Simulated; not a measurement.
# H_F (−1) in a 40-atom cell of CsHgF3 (Pm-3m), part 3 of 3

Aim: the structure, spin and electronic states of H_F in CsHgF3 (Pm-3m) with charge −1. The model is a cell of 40 host atoms with 1 F taken out and 1 H put in.

Plane-wave PAW DFT, PBEsol; relaxation and single points of a defect supercell at fixed charge in a uniform background.

So far. Step 3 (Single point on the relaxed structure): Under PBEsol at the first k-point of a 2×2×2 shifted mesh, the highest filled state is spin up, spread over 23 of 40 atoms, and the lowest empty one, 0.08 eV above it, is spin down, spread over 23 of 40 atoms.

### 5. A twin run

Level of this step: plane-wave DFT, PBEsol; single point of a charged defect supercell on the structure relaxed with PBEsol, settings changed.

A result that moves with a numerical setting isn't converged in it, so settings are changed against the first run's last step.

File qm1_M1.try2/input.yaml:

```yaml
crystal:
  lattice:
    - [9.1429157, 0.0, 0.0]
    - [0.0, 9.1429157, 0.0]
    - [0.0, 0.0, 9.1429157]
  atoms:
    - { symbol: Cs, position: [0.00051572, -0.00368522, 0.00101425] }
    - { symbol: Hg, position: [0.24974522, 0.24484435, 0.24993631] }
    - { symbol: F, position: [0.00623098, 0.25740717, 0.24949397] }
    - { symbol: F, position: [0.25014917, 0.25846735, 0.00648106] }
[... 4 atom lines left out ...]
    - { symbol: F, position: [0.24922566, 0.25789154, 0.49341948] }
[... 2 atom lines left out ...]
    - { symbol: Hg, position: [0.24963313, 0.72178577, 0.25001119] }
    - { symbol: F, position: [-0.00830406, 0.75562758, 0.25358896] }
    - { symbol: F, position: [0.24605521, 0.75379639, -0.00815854] }
    - { symbol: H, position: [0.24900254, 0.54155291, 0.2502716] }
[... 3 atom lines left out ...]
    - { symbol: F, position: [0.25329587, 0.75484685, 0.50803724] }
[... 3 atom lines left out ...]
    - { symbol: F, position: [0.49317201, 0.25897082, 0.25042059] }
[... 9 atom lines left out ...]
    - { symbol: F, position: [0.50788993, 0.75303303, 0.24635157] }
[... 2 atom lines left out ...]
    - { symbol: Cs, position: [0.50843431, 0.50195638, 0.5091548] }
[... 3 atom lines left out ...]
    - { symbol: F, position: [0.74923123, 0.49975512, 0.75013408] }
  host:
    repeats: [2, 2, 2]
    atoms:
      - { symbol: Cs, position: [0.0, 0.0, 0.0] }
      - { symbol: Hg, position: [0.5, 0.5, 0.5] }
      - { symbol: F, position: [0.0, 0.5, 0.5] }
      - { symbol: F, position: [0.5, 0.5, 0.0] }
      - { symbol: F, position: [0.5, 0.0, 0.5] }
total_charge: -1
basis:
  ecutwfc: "200 eV"
  xc_grid: 2
hamiltonian:
  xc: pbesol
kpoints:
  mp_grid: { grid: [1, 1, 1] }
magnetization:
  spin_polarized: true
  initial_magnetization: 1
  spin_locking: { lock_magnetization: hard }
scf:
  occupations: { method: fixed }
  convergence: { dr2_threshold: 1.0e-09 }
  max_iter: 60
output:
  forces: true
  eigenvalues: true
  charged_corrections:
    epsilon: 3.33
    static_epsilon: 15.26
    defect_position: [0.25, 0.5, 0.25]
```

On the command line:

```console
> dft run input.yaml --threads 4 --pin off --max-ram 6594MiB --backend cpu --events-out ev --progress --plain --runs-dir out
```

Numbers of over 12 decimals in the logs are rounded to 6 here.

Log:

```text
[...]
Warning: basis.ecutwfc = 200 eV is below the records' recommended 420 eV, and the density's cutoff is lower with it unless basis.ecutrho_ratio is high enough to keep the records' density cutoff: compare with a run at a higher cutoff
[...]
Crystal: 40 atoms, lattice volume = 764.283 Å³
Basis set: ecut = 200 eV, 4945 PW (Γ), exchange–correlation on 90×90×90 points (8 copies of the dense FFT grid, shifted against one another)
Bands: 238, of which v1, the nominal top of the filled ones, is band 198 counted from 1 (197 counted from 0)
Symmetry: 1 space group operations
[...]
k-points: 1
[...]
Starting moments: Σ|m| = 1 μB on 40 of 40 sites
[...]
SCF iter   1: F=—  HF=-172300.457315 eV  |F-HF|=—  |Δ(HF+E_count)|=         —  Δρ=1.67e-1 (↑1.66e-1 ↓1.67e-1)  dr2=5.84e2  dr2_m=1.26e-1  M=1.000 μB ∫|m|=1.210 μB  β_m=0.30  ethr=3.10e-3  ⟨swp⟩=5.0  Hψ=1616  notcnv=0  defer=64
[...]
SCF iter  15: F=-172146.872487 eV  HF=-172146.872487 eV  |F-HF|=1.16e-10  |Δ(HF+E_count)|=  2.91e-10  Δρ=6.89e-8 (↑6.89e-8 ↓6.70e-8)  dr2=1.71e-10  dr2_m=1.58e-12  M=1.000 μB ∫|m|=1.091 μB  ethr=1.00e-12  ⟨swp⟩=1.5  Hψ=1222  notcnv=0
SCF 1 converged in 15 iterations: F = -172146.872487 eV  dr2 = 1.71e-10
[...]
SCF converged after 15 iterations
[...]
Magnetization: 1.0000 μB (198.0000 up, 197.0000 down)
Absolute magnetization: 1.0939 μB (∫|ρ↑−ρ↓|, with the PAW one-centre terms)
[...]
Per-site moments (μB) at R_I (Å): [(0.00102192, 1.302047), (0.028471, 0.919605), (0.00247855, 0.919625), [... 37 left out ...]
Free energy (F): -172146.872487 eV
[...]
Internal energy: -172146.872487 eV  (E = F + TS)
E sigma→0 (E₀):  -172146.872487 eV
Fermi energy:    6.628797 (↑ 6.628797, ↓ 5.086899) eV
[...]
--- Forces (eV/Å), atoms counted from 1 ---
  atom   1  Cs    -0.01327676    -0.04779756    -0.00231234
  atom   2  Hg     0.00323703    -0.33968462    -0.00198164
  atom   3  F     -0.36967052     0.07982446    -0.00894132
  atom   4  F      0.00840859     0.08103557    -0.36913283
  [... 4 atoms left out ...]
  atom   9  F     -0.00953330     0.08057548     0.36931883
  [... 2 atoms left out ...]
  atom  12  Hg    -0.00614854     0.53688498     0.00196824
  [... 1 atom left out ...]
  atom  14  F      0.00230109    -0.01423132    -0.10890284
  atom  15  H     -0.00138381    -0.32286221     0.00046109
  [... 3 atoms left out ...]
  atom  19  F     -0.00358299    -0.01448257     0.10851440
  [... 3 atoms left out ...]
  atom  23  F      0.36848192     0.08161641     0.00888237
  [... 9 atoms left out ...]
  atom  33  F      0.11025796    -0.01433423     0.00310567
  [... 7 atoms left out ...]
  max |Σ_I F_I| component: 1.48e-2 eV/Å
[...]
E_corr1          = +0.670962  (monopole, q²α_M/2εL)
[...]
--- Band table (eV) ---
[...]
```

It took 6.5 s on 4 threads of Arm Neoverse V2, shared host; peak memory 0.66 GiB.

The run converged with other settings, drawn as a test and not checked for convergence; the results below rest on the first set.

What was changed: scf.convergence.dr2_threshold = 1e-09 and basis.ecutwfc = "200 eV" (was 420).

From the caveats of place-levels on the PBEsol run of this state at a 2×2×2 shifted mesh, each cut to its opening words:

- charge −1 (1 μB): how wide its charge is, is not read beside other atoms or cores, and a band state would take no correction
- charge −1 (1 μB): a band-filling correction moves a carrier to the host's band edge, which changes its energy by -1.168 eV
- charge −1 (1 μB): the host's ions (past the first shell or, of a walk that freed a part, those that it held) aren't shown at rest: they stand up to 0.378 Å off their sites, 1.07 [...]

### 6. Outcome

- charge: −1
- total moment: 1.00 μB, locked in the input
- energy gained in the first finished relaxation of this state as set up: 0.82 eV, from the randomly displaced start
- largest displacement from the ideal sites: 0.40 Å
- neighbours of H15: Hg 1.65, Hg 2.71, F 3.06, F 3.06, F 3.06, F 3.06 Å
- move of H15 off its site: 0.37 Å
- highest filled state at the first k-point: spin up, spread over 23 of 40 atoms
- lowest empty state at the first k-point: 0.08 eV above it, spin down, spread over 23 of 40 atoms

**Reading.** At charge −1 the cell relaxes by 0.82 eV from its start (a figure that depends in part on that start) in its first finished relaxation; after the last one (PBEsol) atoms stand up to 0.40 Å from the ideal sites; at the first k-point the highest filled state is spread over 23 of 40 atoms and the lowest empty one lies 0.08 eV above it. place-levels (PBEsol) holds charge −1 at 1 μB, and puts (0/−1) at 0.61 eV (with band filling) above the valence top, with a gap of 0.53 eV. The energy fell by 0.825 eV from the randomly displaced start; against the sites as typed, F5 ends farthest off, by 0.40 Å, once the mean shift is taken out. Under PBEsol at a 2×2×2 shifted mesh, the place-levels run that reads this state adds a band-filling term of -1.17 eV, which it does where it finds carriers beyond a band edge of the host. Under PBEsol the spin or a carrier reads as spread out; as far as it is, those hyperfine couplings shrink as the cell grows and aren't those of a centre alone. Limits: PBEsol makes the gap too small and tends to spread out bound carriers; spin–orbit coupling, which can matter with heavy atoms, is left out; force components of up to 0.32 eV/Å remain in a run at the final settings.

[Logs are printed without paths, hosts, clocks, repeated set-up lines and the standing remarks that a program may print on its own settings, such as how far it seeks lower states.]

[Hosts, paths, dates, database ids (printed as entryN), source tags and the programs' standing remarks are cut or masked in the printed files.]

[A defect's name tells the site on which it was built; relaxed atoms can leave that site.]

[For some hosts the program warned that the k-mesh of the response run may be too coarse for force constants and the static dielectric constant; such warnings are not shown here.]
